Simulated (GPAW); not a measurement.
Entries from a set of simulations; values are calculated unless marked as measured.

```xyz
16
Lattice="3.190 0.000 0.000 -3.190 3.190 0.000 0.000 0.000 28.792" Properties=species:S:1:pos:R:3 subject="The (100) face of rock-salt HfN (16-atom slab): surface electronic structure" method="DFT, PBEsol, PAW datasets of GPAW, plane waves, scalar-relativistic" program="GPAW 26.7.0" settings_of_one_run="cutoff 500 eV, 12×12×1 k-mesh, Fermi-Dirac occupations, smearing width 0.02 eV, gpaw pw, DOS method Gaussian, spectral half width 0.05 eV, supercell matrix ([1, 0, 0], [0, 1, 0], [0, 0, 1]), primitive lattice ([3.190466, 0.0, 0.0], [-3.190466, 3.190466, 0.0], [0.0, 0.0, 28.792]) Å, weights of the smooth orbitals' Fourier coefficients, renormalised" cost="2 runs, 62 min in all on 4 MPI ranks of Arm Neoverse V1, shared host (the runs of this entry)" notes="Spin–orbit coupling is left out, which matters for the heavy atoms here." work_function="2.37 eV" states_held_at_the_top="0.59 eV at Γ (46 % on each face); -2.60 eV at Γ (48 % on each face); -2.61 eV at Γ (49 % on each face)"
Hf    0.000    3.190   22.183
N     1.595    1.595   22.375
Hf    1.595    1.595   20.029
N     0.000    3.190   20.042
Hf    0.000    3.190   17.795
N     1.595    1.595   17.770
Hf    1.595    1.595   15.524
N     0.000    3.190   15.524
Hf    0.000    3.190   13.268
N     1.595    1.595   13.268
Hf    1.595    1.595   10.997
N     0.000    3.190   11.022
Hf    0.000    3.190    8.763
N     1.595    1.595    8.750
Hf    1.595    1.595    6.609
N     0.000    3.190    6.417
```

[Logs are printed without paths, hosts, clocks, repeated set-up lines and the standing remarks that a program may print on its own settings, such as how far it seeks lower states.]

[Hosts, paths, dates, database ids (printed as entryN), source tags and the programs' standing remarks are cut or masked in the printed files.]

[Maps of the electrostatic potential energy from the unnamed code leave out the sawtooth potential of an applied field or a dipole correction, so their vacuum need not be flat; work functions include it.]
